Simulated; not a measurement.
**V_O (−1) in a 80-atom cell of In2O3 (R-3c)**

How does the lattice of In2O3 (R-3c) respond to V_O at charge −1, and which states lie at the filling edge? The model is a cell of 80 host atoms with 1 O taken out.

Method: plane-wave PAW DFT, r2SCAN and PBEsol; relaxation and single points of a defect supercell at fixed charge in a uniform background.

### Step 1. Starting point

The cell holds 79 atoms: 32 In and 47 O. Cell: a = 11.607 Å, b = 11.607 Å, c = 11.607 Å, α = 56.7°, β = 56.7°, γ = 56.7°. It derives from In2O3 (space group R-3c). Nearest the centre at fractional (0.523, 0.375, 0.727): In73 at 2.13 Å, In53 at 2.13 Å, In12 at 2.26 Å, In11 at 2.26 Å, O6 at 2.83 Å, O37 at 2.83 Å, O38 at 2.95 Å, O18 at 2.95 Å. The cell carries charge −1.

Structure file:

```xyz
79
Lattice="5.5087 3.1804 9.7090 -5.5087 3.1804 9.7090 0.0000 -6.3609 9.7090" Properties=species:S:1:pos:R:3 pbc="T T T"
In    0.0000    0.0000    9.3634
In    0.0000    0.0000   12.4819
In    0.0000    0.0000    5.2001
In    0.0000    0.0000    2.0816
O    -1.9374   -0.1753    6.0681
O     0.8169    1.7655    6.0681
O     1.1205   -1.5902    6.0681
O     1.9374    0.1753    8.4954
O    -1.1205    1.5902    8.4954
O    -0.8169   -1.7655    8.4954
In    0.0000   -3.1804   14.2179
In    0.0000   -3.1804   17.3364
In    0.0000   -3.1804   10.0546
In    0.0000   -3.1804    6.9361
O    -1.9374   -3.3557   10.9226
O     0.8169   -1.4149   10.9226
O     1.1205   -4.7707   10.9226
O     1.9374   -3.0052   13.3499
O    -1.1205   -1.5902   13.3499
O    -0.8169   -4.9460   13.3499
In   -2.7543    1.5902   14.2179
In   -2.7543    1.5902   17.3364
In   -2.7543    1.5902   10.0546
In   -2.7543    1.5902    6.9361
O    -4.6918    1.4149   10.9226
O    -1.9374    3.3557   10.9226
O    -1.6338    0.0000   10.9226
O    -0.8169    1.7655   13.3499
O    -3.8749    3.1804   13.3499
O    -3.5713   -0.1753   13.3499
In   -2.7543   -1.5902   19.0724
In   -2.7543   -1.5902   22.1909
In   -2.7543   -1.5902   14.9091
In   -2.7543   -1.5902   11.7906
O    -4.6918   -1.7655   15.7771
O    -1.9374    0.1753   15.7771
O    -1.6338   -3.1804   15.7771
O    -0.8169   -1.4149   18.2044
O    -3.8749    0.0000   18.2044
O    -3.5713   -3.3557   18.2044
In    2.7543    1.5902   14.2179
In    2.7543    1.5902   17.3364
In    2.7543    1.5902   10.0546
In    2.7543    1.5902    6.9361
O     0.8169    1.4149   10.9226
O     3.5713    3.3557   10.9226
O     3.8749    0.0000   10.9226
O     4.6918    1.7655   13.3499
O     1.6338    3.1804   13.3499
O     1.9374   -0.1753   13.3499
In    2.7543   -1.5902   19.0724
In    2.7543   -1.5902   22.1909
In    2.7543   -1.5902   14.9091
In    2.7543   -1.5902   11.7906
O     3.5713    0.1753   15.7771
O     3.8749   -3.1804   15.7771
O     4.6918   -1.4149   18.2044
O     1.6338    0.0000   18.2044
O     1.9374   -3.3557   18.2044
In    0.0000    3.1804   19.0724
In    0.0000    3.1804   22.1909
In    0.0000    3.1804   14.9091
In    0.0000    3.1804   11.7906
O    -1.9374    3.0052   15.7771
O     0.8169    4.9460   15.7771
O     1.1205    1.5902   15.7771
O     1.9374    3.3557   18.2044
O    -1.1205    4.7707   18.2044
O    -0.8169    1.4149   18.2044
In    0.0000    0.0000   23.9269
In    0.0000    0.0000   27.0454
In    0.0000    0.0000   19.7636
In    0.0000    0.0000   16.6451
O    -1.9374   -0.1753   20.6316
O     0.8169    1.7655   20.6316
O     1.1205   -1.5902   20.6316
O     1.9374    0.1753   23.0589
O    -1.1205    1.5902   23.0589
O    -0.8169   -1.7655   23.0589
```

Screening for the image-charge correction: ε∞ = (5.22, 5.22, 4.98), ε0 = (12.14, 12.14, 15.15), computed on the host (DFPT, PBEsol, on the r2SCAN cell), and a cell off the functional's own equilibrium shifts the ionic part.

The cell's shortest repeat is 11.0 Å.

The total moment is held at 1 μB.

### Step 2. Geometry, r2SCAN

Random displacements of about 0.05 Å break the site symmetry at the start, so that the relaxation can reach a distorted minimum if there is one. Forces are taken at one point at (¼, ¼, ¼). The cell holds 1 electron more than the neutral one, with a uniform background that keeps it neutral on the whole. The electron count is odd, so at least one spin is unpaired; this run locks the moment at 1 μB.

The input, qm1_M1.relax/input.yaml:

```yaml
crystal:
  lattice:
    - [2.75434774, 1.59022343, 4.85449674]
    - [-2.75434774, 1.59022343, 4.85449674]
    - [0.0, -3.1804468, 4.85449676]
  atoms:
    - { symbol: In, position: [0.64293421, 0.64293421, 0.64293421] }
    - { symbol: In, position: [0.85706579, 0.85706579, 0.85706579] }
    - { symbol: In, position: [0.35706579, 0.35706579, 0.35706579] }
    - { symbol: In, position: [0.14293421, 0.14293421, 0.14293421] }
    - { symbol: O, position: [0.04658888, 0.75, 0.45341112] }
    - { symbol: O, position: [0.75, 0.45341112, 0.04658888] }
    - { symbol: O, position: [0.45341112, 0.04658888, 0.75] }
    - { symbol: O, position: [0.95341112, 0.25, 0.54658888] }
    - { symbol: O, position: [0.54658888, 0.95341112, 0.25] }
    - { symbol: O, position: [0.25, 0.54658888, 0.95341112] }
  supercell: [2, 2, 2]
  defects: [{ vacancy: 54 }]
total_charge: -1
basis:
  ecutwfc: 500
  xc_grid: 2
hamiltonian:
  xc: r2scan
  pseudopotentials: { kind: paw, paw: { folder: soft_1 } }
kpoints:
  mp_grid: { grid: [1, 1, 1], shift: [0.25, 0.25, 0.25] }
magnetization:
  spin_polarized: true
  initial_magnetization: 1
  spin_locking: { lock_magnetization: hard }
scf:
  occupations: { method: fixed }
  max_iter: 80
output:
  forces: true
  charged_corrections:
    epsilon: [5.22, 5.22, 4.98]
    static_epsilon: [12.14, 12.14, 15.15]
relax:
  f_tol: 0.02
  max_steps: 80
  random_displacement: { amplitude: 0.05, seed: 4423 }
checkpoint:
  write: "../qm1_M1.relax.run"
  compress: false
  write_wavefunctions: true
  write_every: 100000
```

Command:

```
dft run input.yaml --threads 8 --pin off --max-ram 15073MiB --backend cpu --events-out ev --progress --plain --runs-dir out
```

Numbers of over 12 decimals in the logs are rounded to 6 here.

Output:

```text
[... repeated set-up lines and file paths are left out, and long positions are rounded to six places ...]
Warning: This run holds its total moment fixed (magnetization.spin_locking.lock_magnetization: hard) and mixes its density by anderson or broyden (scf.mixing.algorithm, typed or taken by auto). [...]
Engine: dft, aarch64-unknown-linux-gnu
Pseudopotentials: kind: paw
Pseudopotential: In, paw, valence charge 13, recommended cutoff 500 eV (meta_gga), soft_1/In.paw
Pseudopotential: O, paw, valence charge 6, recommended cutoff 500 eV (meta_gga), soft_1/O.paw
Functional definition: r2SCAN
  parameter k0 = 0.174
  parameter k1 = 0.065
  parameter a1 = 4.9479
  exchange = r2scan_x(k0 = k0, k1 = k1, a1 = a1)
  correlation = r2scan_c
Crystal: 79 atoms, lattice volume = 1020.616 Å³
Basis set: ecut = 500 eV, 25859 PW (Γ), exchange–correlation on 180×180×180 points (8 copies of the dense FFT grid, shifted against one another)
Bands: 429, of which v1, the nominal top of the filled ones, is band 350 counted from 1 (349 counted from 0)
Symmetry: 1 space group operations
k-points: 1
Non-local potential: In, projectors of the file, l = 0: 2, l = 1: 2, l = 2: 2, l = 3: 1
Non-local potential: O, projectors of the file, l = 0: 2, l = 1: 2, l = 2: 1
PAW form: soft (Blöchl's): semilocal exchange-correlation on the pseudo side does not see the compensation charge
PAW frozen core: In, regenerated for the run's functional (the file was generated under x = pbe(κ = 0.804, μ = 0.219515), c = pbe(β = 0.066725))
PAW frozen core: O, regenerated for the run's functional (the file was generated under x = pbe(κ = 0.804, μ = 0.219515), c = pbe(β = 0.066725))
PAW one-centre angular grid: In, 590 points (default); XC on 160 Gauss nodes
PAW one-centre angular grid: O, 302 points (default); XC on 160 Gauss nodes
Initial density: superposition of atomic densities (chi_scale 0.1, normalization cell, long waves kept (reshape's long-wave potential 0.35 eV rms))
Starting moments: Σ|m| = 1 μB on 79 of 79 sites
Initial wavefunctions: pseudopotential atomic-orbital guess
Functional: x = r2scan, c = r2scan; τ floored in thin density (d = 2e-4 eV/Å³)
SCF iter   1: F=—  HF=-206313.826935 eV  |F-HF|=—  |Δ(HF+E_count)|=         —  Δρ=3.53e-2 (↑3.43e-2 ↓3.53e-2)  dr2=3.61e1  dr2_τ=8.77e-1  dr2_m=7.85e-3  M=1.000 μB ∫|m|=1.012 μB  β_m=1.20  ethr=3.10e-3  ⟨swp⟩=5.0  Hψ=2482  notcnv=0  defer=152
preconditioner: auto → Resta (q_TF=auto, 2.561 Å⁻¹)  ε∞=4.0  [insulator: Δε(μ)=0.877 eV  Ē_g=17.715 eV  n_scr=294 (ndim 8)  ℏωp=30.7 eV  f_vac=0.000  ε∞_Penn≈4.0]
spin=Collinear: Resta preconditioning applied to the charge; magnetization (m = ρ↑ − ρ↓) channel mixes plain (no charge-response kernel on spin).
SCF iter   2: F=—  HF=-206312.078899 eV  |F-HF|=—  |Δ(HF+E_count)|=    1.75e0  Δρ=2.47e-2 (↑2.47e-2 ↓2.46e-2)  dr2=1.76e1  dr2_τ=1.09e-1  dr2_m=3.35e-4  M=1.000 μB ∫|m|=1.067 μB  β_m=1.20  ethr=3.10e-3  ⟨swp⟩=2.0  Hψ=942  notcnv=0  defer=153  κ⁻¹=1.0e0(r=1)
SCF iter   3: F=—  HF=-206310.487126 eV  |F-HF|=—  |Δ(HF+E_count)|=    1.59e0  Δρ=8.55e-3 (↑8.43e-3 ↓8.55e-3)  dr2=1.83e0  dr2_τ=2.61e-2  dr2_m=5.40e-4  M=1.000 μB ∫|m|=1.110 μB  β_m=1.20  ethr=2.52e-3  ⟨swp⟩=2.0  Hψ=1312  notcnv=0  defer=153  κ⁻¹=8.1e-2(r=2)
SCF iter   4: F=—  HF=-206310.363260 eV  |F-HF|=—  |Δ(HF+E_count)|=   1.24e-1  Δρ=4.05e-3 (↑4.02e-3 ↓4.05e-3)  dr2=3.46e-1  dr2_τ=8.04e-3  dr2_m=1.10e-4  M=1.000 μB ∫|m|=1.106 μB  β_m=1.20  ethr=2.61e-4  ⟨swp⟩=2.5  Hψ=1589  notcnv=0  defer=155  κ⁻¹=6.0e-3(r=3)
SCF iter   5: F=—  HF=-206310.463511 eV  |F-HF|=—  |Δ(HF+E_count)|=   1.00e-1  Δρ=1.10e-3 (↑1.10e-3 ↓1.00e-3)  dr2=3.88e-2  dr2_τ=4.19e-4  dr2_m=1.93e-4  M=1.000 μB ∫|m|=1.096 μB  β_m=1.20  ethr=4.95e-5  ⟨swp⟩=2.5  Hψ=1158  notcnv=0  defer=155  κ⁻¹=3.7e-4(r=4)
SCF iter   6: F=—  HF=-206310.476769 eV  |F-HF|=—  |Δ(HF+E_count)|=   1.33e-2  Δρ=6.84e-4 (↑5.97e-4 ↓6.84e-4)  dr2=9.86e-3  dr2_τ=1.28e-4  dr2_m=1.35e-4  M=1.000 μB ∫|m|=1.099 μB  β_m=1.20  ethr=5.56e-6  ⟨swp⟩=2.0  Hψ=996  notcnv=0  defer=155  κ⁻¹=2.5e-4(r=5)
SCF iter   7: F=—  HF=-206310.479778 eV  |F-HF|=—  |Δ(HF+E_count)|=   3.01e-3  Δρ=2.78e-4 (↑2.78e-4 ↓2.67e-4)  dr2=2.16e-3  dr2_τ=2.99e-5  dr2_m=1.12e-5  M=1.000 μB ∫|m|=1.097 μB  β_m=1.20  ethr=1.41e-6  ⟨swp⟩=2.5  Hψ=1155  notcnv=0  defer=155  κ⁻¹=5.7e-5(r=6)
SCF iter   8: F=—  HF=-206310.479503 eV  |F-HF|=—  |Δ(HF+E_count)|=   2.75e-4  Δρ=1.05e-4 (↑1.05e-4 ↓1.03e-4)  dr2=4.11e-4  dr2_τ=6.96e-6  dr2_m=2.23e-6  M=1.000 μB ∫|m|=1.096 μB  β_m=1.20  ethr=3.08e-7  ⟨swp⟩=2.0  Hψ=993  notcnv=0  defer=155  κ⁻¹=1.4e-5(r=7)
SCF iter   9: F=—  HF=-206310.479739 eV  |F-HF|=—  |Δ(HF+E_count)|=   2.35e-4  Δρ=4.56e-5 (↑4.50e-5 ↓4.56e-5)  dr2=5.55e-5  dr2_τ=1.31e-6  dr2_m=1.58e-7  M=1.000 μB ∫|m|=1.096 μB  β_m=1.20  ethr=5.88e-8  ⟨swp⟩=2.0  Hψ=1312  notcnv=0  defer=155  κ⁻¹=2.1e-6(r=8)
SCF iter  10: F=—  HF=-206310.479760 eV  |F-HF|=—  |Δ(HF+E_count)|=   2.13e-5  Δρ=2.28e-5 (↑2.28e-5 ↓2.28e-5)  dr2=1.15e-5  dr2_τ=3.20e-7  dr2_m=5.89e-8  M=1.000 μB ∫|m|=1.096 μB  β_m=1.20  ethr=7.94e-9  ⟨swp⟩=2.0  Hψ=1319  notcnv=0  defer=155  κ⁻¹=5.2e-7(r=8)
SCF iter  11: F=-206310.479750 eV  HF=-206310.479751 eV  |F-HF|=6.57e-7  |Δ(HF+E_count)|=   9.14e-6  Δρ=1.15e-5 (↑1.15e-5 ↓1.14e-5)  dr2=3.57e-6  dr2_τ=6.95e-8  dr2_m=1.42e-8  M=1.000 μB ∫|m|=1.096 μB  ethr=1.43e-9  ⟨swp⟩=3.0  Hψ=2170  notcnv=0
SCF 1 converged in 11 iterations: F = -206310.479750 eV  dr2 = 3.57e-6
  greatest PAW one-centre occupation: 0.990 electrons in one spin orbital (limit 2), on the In atom at site 3 (counted from 0), in its partial waves of l = 2
relax step   1: F+E_penalty+E_count = -206310.47975011 eV  Δ(F+E_penalty+E_count) = +0.000e0 eV  max|allowed force component| = 1.369e0 eV/Å  Δτ_max = 0.0000 Å  (11 SCF iters, dr2 threshold 1.00e-5 eV, accepted)
[... the SCF cycles and remarks between the steps are left out from here to the last step ...]
relax step   2: F+E_penalty+E_count = -206311.76781983 eV  Δ(F+E_penalty+E_count) = -1.288e0 eV  max|allowed force component| = 6.160e-1 eV/Å  Δτ_max = 0.1328 Å  (9 SCF iters, dr2 threshold 1.00e-4 eV, accepted)
relax step   3: F+E_penalty+E_count = -206312.13798694 eV  Δ(F+E_penalty+E_count) = -3.702e-1 eV  max|allowed force component| = 1.057e-1 eV/Å  Δτ_max = 0.0871 Å  (8 SCF iters, dr2 threshold 2.37e-5 eV, accepted)
relax step   4: F+E_penalty+E_count = -206312.14521937 eV  Δ(F+E_penalty+E_count) = -7.232e-3 eV  max|allowed force component| = 5.673e-2 eV/Å  Δτ_max = 0.0436 Å  (9 SCF iters, dr2 threshold 6.98e-7 eV, accepted)
[...]
SCF iter   4: F=—  HF=-206312.145857 eV  |F-HF|=—  |Δ(HF+E_count)|=   8.33e-5  Δρ=4.64e-5 (↑4.58e-5 ↓4.64e-5)  dr2=5.98e-5  dr2_τ=1.03e-6  dr2_m=1.54e-7  M=1.000 μB ∫|m|=1.104 μB  β_m=1.20  ethr=7.55e-8  ⟨swp⟩=2.0  Hψ=1315  notcnv=0  defer=149  κ⁻¹=1.3e-3(r=3)
SCF iter   5: F=—  HF=-206312.147423 eV  |F-HF|=—  |Δ(HF+E_count)|=   1.57e-3  Δρ=2.68e-5 (↑2.65e-5 ↓2.68e-5)  dr2=2.57e-5  dr2_τ=2.71e-7  dr2_m=1.27e-7  M=1.000 μB ∫|m|=1.104 μB  β_m=1.20  ethr=8.56e-9  ⟨swp⟩=2.0  Hψ=1297  notcnv=0  defer=148  κ⁻¹=4.6e-4(r=4)
SCF iter   6: F=—  HF=-206312.147436 eV  |F-HF|=—  |Δ(HF+E_count)|=   1.27e-5  Δρ=7.92e-6 (↑7.92e-6 ↓7.22e-6)  dr2=2.76e-6  dr2_τ=1.74e-8  dr2_m=7.26e-8  M=1.000 μB ∫|m|=1.104 μB  β_m=1.20  ethr=3.68e-9  ⟨swp⟩=2.0  Hψ=1297  notcnv=0  defer=148  κ⁻¹=1.5e-4(r=5)
SCF iter   7: F=—  HF=-206312.147436 eV  |F-HF|=—  |Δ(HF+E_count)|=   4.27e-7  Δρ=4.30e-6 (↑4.19e-6 ↓4.30e-6)  dr2=5.93e-7  dr2_τ=8.01e-9  dr2_m=2.28e-9  M=1.000 μB ∫|m|=1.104 μB  β_m=1.20  ethr=3.95e-10  ⟨swp⟩=2.0  Hψ=1306  notcnv=0  defer=148  κ⁻¹=2.6e-5(r=6)
SCF iter   8: F=—  HF=-206312.147437 eV  |F-HF|=—  |Δ(HF+E_count)|=   1.02e-6  Δρ=2.54e-6 (↑2.54e-6 ↓2.54e-6)  dr2=1.25e-7  dr2_τ=3.13e-9  dr2_m=5.17e-10  M=1.000 μB ∫|m|=1.104 μB  β_m=1.20  ethr=8.49e-11  ⟨swp⟩=2.0  Hψ=1312  notcnv=0  defer=148  κ⁻¹=6.3e-6(r=7)
SCF iter   9: F=-206312.147437 eV  HF=-206312.147437 eV  |F-HF|=5.16e-8  |Δ(HF+E_count)|=   4.60e-7  Δρ=1.12e-6 (↑1.10e-6 ↓1.12e-6)  dr2=3.07e-8  dr2_τ=4.77e-10  dr2_m=1.00e-10  M=1.000 μB ∫|m|=1.104 μB  ethr=1.43e-11  ⟨swp⟩=4.0  Hψ=2183  notcnv=0
SCF 5 converged in 9 iterations: F = -206312.147437 eV  dr2 = 3.07e-8
relax step   5: F+E_penalty+E_count = -206312.14743713 eV  Δ(F+E_penalty+E_count) = -2.218e-3 eV  max|allowed force component| = 8.026e-3 eV/Å  Δτ_max = 0.0174 Å  (9 SCF iters, accepted)
NSCF: frozen V_eff on 1 k-points
the band table was solved once a step of the walk had ended and its energy, with any forces and stress, was formed, with the checks that follow a solve (3342 applications of the Hamiltonian). They found nothing against the state; [...]
iter 1 solved again at ethr=4.46e-12 eV; its pass at ethr=3.10e-3 eV (dr2=3.12e-8 eV) is discarded
SCF iter   1: F=—  HF=-206312.147437 eV  |F-HF|=—  |Δ(HF+E_count)|=         —  Δρ=1.12e-6 (↑1.10e-6 ↓1.12e-6)  dr2=3.07e-8  dr2_τ=4.76e-10  dr2_m=9.98e-11  M=1.000 μB ∫|m|=1.104 μB  β_m=1.20  ethr=4.46e-12  ⟨swp⟩=2.0  Hψ=3081  notcnv=0
SCF iter   2: F=-206312.147437 eV  HF=-206312.147437 eV  |F-HF|=2.72e-8  |Δ(HF+E_count)|=   2.75e-8  Δρ=8.51e-7 (↑8.50e-7 ↓8.51e-7)  dr2=1.97e-8  dr2_τ=2.57e-10  dr2_m=4.39e-12  M=1.000 μB ∫|m|=1.104 μB  ethr=4.40e-12  ⟨swp⟩=2.5  Hψ=1566  notcnv=0
SCF 6 converged in 2 iterations: F = -206312.147437 eV  dr2 = 1.97e-8
NSCF: frozen V_eff on 1 k-points
the band table was solved once a step of the walk had ended and its energy, with any forces and stress, was formed, with the checks that follow a solve (2353 applications of the Hamiltonian). They found nothing against the state; [...]
SCF converged after 2 iterations
Stability not checked: this state was not tested for a lower state beside it, because the mixer in use, unlike msr1, does not test its closes by its own steps (another_mixer; see scf.mixing.algorithm and scf.lower_state_search)
Magnetization: 1.0000 μB (350.0000 up, 349.0000 down)
Absolute magnetization: 1.0912 μB (∫|ρ↑−ρ↓|, with the PAW one-centre terms)
Spin contamination: 0.0020 ħ² per cell (⟨S²⟩ above its minimum at these occupations)
Per-site moments (μB) at R_I (Å): [(0.00379461, 0.874916), (0.00332042, 0.875591), (0.00144744, 0.875957), [... 76 left out ...]
Free energy (F): -206312.147437 eV
Harris-Foulkes:  -206312.147437 eV  (|F-HF|=2.72e-8)
Internal energy: -206312.147437 eV  (E = F + TS)
E sigma→0 (E₀):  -206312.147437 eV
Fermi energy:    11.132302 (↑ 11.132302, ↓ 9.869863) eV
--- Per-component energies (eV) ---
  E_band       = -262.594444
  E_kinetic    = 15048.194596
  E_local      = -45218.228640  (includes V_loc(G=0)·N_el)
  E_nonlocal   = 13007.079400
  E_hartree    = 17841.670060
  E_xc         = -7508.417583
  E_vxc        = -7768.974488  (∫ρ·V_xc dr)
  E_paw        = -143440.399841  (= ΣΔE_a)
  E_vpaw       = -11515.193088  (= ΣTr[D̂ρ^β])
  E_aug_tail   = 0.009281  (compensation charges beyond the density's cutoff)
  E_vtau       = 501.176161  (kinetic-family band-sum trace: ∫τ·v_τ [+ j·A + Jᵃ·Aᵃ] dr)
  E_ewald      = -56071.451064
  E_core_change = 29.396354  (= ΣΔE_core)
  E_smearing   = -0.000000  (= −TS)
  E_closure    = -0.000000  (closes the sum)
  E_deformation_potential = -17.585188  (in the stress; not in F)
  Σ components = -206312.147437   (vs F -206312.147437, Δ=0.00e0)
--- Forces (eV/Å), atoms counted from 1 ---
  atom   1  In    -0.00049005     0.00170362     0.00077857
  atom   2  In    -0.00339993    -0.00309797    -0.00029819
  [... 3 atoms left out ...]
  atom   6  O      0.00252565    -0.00139847     0.00001097
  [... 4 atoms left out ...]
  atom  11  In     0.00075953     0.00177642     0.00402780
  atom  12  In    -0.00022865     0.00347146    -0.00376284
  [... 5 atoms left out ...]
  atom  18  O      0.00477757     0.00216022    -0.00261172
  [... 18 atoms left out ...]
  atom  37  O     -0.00352868    -0.00042640     0.00147747
  atom  38  O     -0.00379428     0.00346830     0.00579195
  [... 14 atoms left out ...]
  atom  53  In    -0.00500657     0.00501085     0.00031387
  [... 4 atoms left out ...]
  atom  58  O      0.00056572     0.00010470     0.00314334
  atom  59  O      0.00354610     0.00013545     0.00485227
  [... 13 atoms left out ...]
  atom  73  In     0.00802874    -0.00690679    -0.00342955
  [... 6 atoms left out ...]
  max |Σ_I F_I| component: 7.26e-4 eV/Å
--- Charged-cell corrections in eV (Makov–Payne, q = -1.000 e, ε = [12.140, 12.140, 15.150]) ---
  F (periodic)     = -206312.147437  (uncorrected; the corrections below are reported, never added to it)
  E_corr1          = +0.158000  (monopole, q²α_M/2ε̄L, of the cell on which ε is isotropic)
  F Makov-Payne    = -206311.989438  (F + E_corr1; no measured alignment; for a localised charge, not one spread in a band: unchecked)
  no potential alignment in this run, which stands beside a crystal: run the host's input off dft write-host-input, and read the two finished runs by dft place-levels (neither reads a slab, a wire or a sheet, whose cell leaves a vacuum)
--- Band table (eV) ---
  k-point 0 ↑: bands = ["-10.0203", "-9.7540", "-9.6654", "-9.6622", [... 421 left out ...] "19.5396", "19.6790", "19.7164", "19.7826"]
  k-point 0 ↓: bands = ["-10.0054", "-9.7400", "-9.6506", "-9.6449", [... 421 left out ...] "19.5696", "19.7020", "19.7432", "19.8080"]
--- Relaxed structure (5 steps of the walk, 5 accepted, 0 SCFs on fresh bases) ---
  F+E_penalty+E_count = -206312.14743713 eV   max|allowed force component| = 8.026e-3 eV/Å
  atoms:
    - { symbol: In, position: [0.321068, 0.319103, 0.324561] }
    - { symbol: In, position: [0.427788, 0.429459, 0.427278] }
    [... 3 atoms left out ...]
    - { symbol: O, position: [0.377501, 0.230332, 0.015794] }
    [... 4 atoms left out ...]
    - { symbol: In, position: [0.311790, 0.319568, 0.825639] }
    - { symbol: In, position: [0.423936, 0.430379, 0.937796] }
    [... 5 atoms left out ...]
    - { symbol: O, position: [0.474252, 0.128681, 0.773871] }
    [... 18 atoms left out ...]
    - { symbol: O, position: [0.233818, 0.519617, 0.872042] }
    - { symbol: O, position: [0.475750, 0.621257, 0.775284] }
    [... 14 atoms left out ...]
    - { symbol: In, position: [0.670462, 0.194726, 0.678057] }
    [... 4 atoms left out ...]
    - { symbol: O, position: [0.774706, 0.474411, 0.625642] }
    - { symbol: O, position: [0.623653, 0.273924, 0.973721] }
    [... 13 atoms left out ...]
    - { symbol: In, position: [0.571580, 0.555566, 0.578951] }
    [... 6 atoms left out ...]
```

The job ended after 4.3 min (8 threads of Arm Neoverse V2, shared host; peak memory 6.7 GiB).

Step by step:

| step | energy less that of the first step (eV) | largest force component (eV/Å) |
| --- | --- | --- |
| 1 | 0.0000 | 1.3689 |
| 2 | -1.2881 | 0.6160 |
| 3 | -1.6582 | 0.1057 |
| 4 | -1.6655 | 0.0567 |
| 5 | -1.6677 | 0.0080 |

The atoms that moved most (Å, from the sites as typed, ahead of the random displacement, the mean shift of all atoms taken out):

| atom | dx | dy | dz | length |
| --- | --- | --- | --- | --- |
| In53 | -0.131 | 0.031 | 0.078 | 0.156 |
| In73 | 0.091 | -0.095 | -0.076 | 0.153 |
| In11 | -0.040 | -0.061 | -0.068 | 0.099 |
| In12 | -0.032 | -0.065 | 0.067 | 0.099 |
| O37 | 0.062 | 0.032 | 0.009 | 0.071 |
| O6 | -0.003 | 0.070 | -0.009 | 0.070 |
| O78 | -0.045 | 0.027 | 0.036 | 0.063 |
| O69 | 0.045 | -0.026 | -0.036 | 0.063 |

The largest force component ends at 0.0080 eV/Å, within the tolerance of 0.02 eV/Å. The energy fell by 1.67 eV, counted from the randomly displaced start.

Neighbours of the ideal centre at the end:

| atom | distance (Å) |
| --- | --- |
| In53 | 1.981 |
| In73 | 1.983 |
| In12 | 2.357 |
| In11 | 2.363 |
| O6 | 2.763 |
| O37 | 2.764 |
| O38 | 2.913 |
| O18 | 2.920 |

[end of part 1 of 2]

[Logs are printed without paths, hosts, clocks, repeated set-up lines and the standing remarks that a program may print on its own settings, such as how far it seeks lower states.]

[Hosts, paths, dates, database ids (printed as entryN), source tags and the programs' standing remarks are cut or masked in the printed files.]

[A defect's name tells the site on which it was built; relaxed atoms can leave that site.]

[For some hosts the program warned that the k-mesh of the response run may be too coarse for force constants and the static dielectric constant; such warnings are not shown here.]
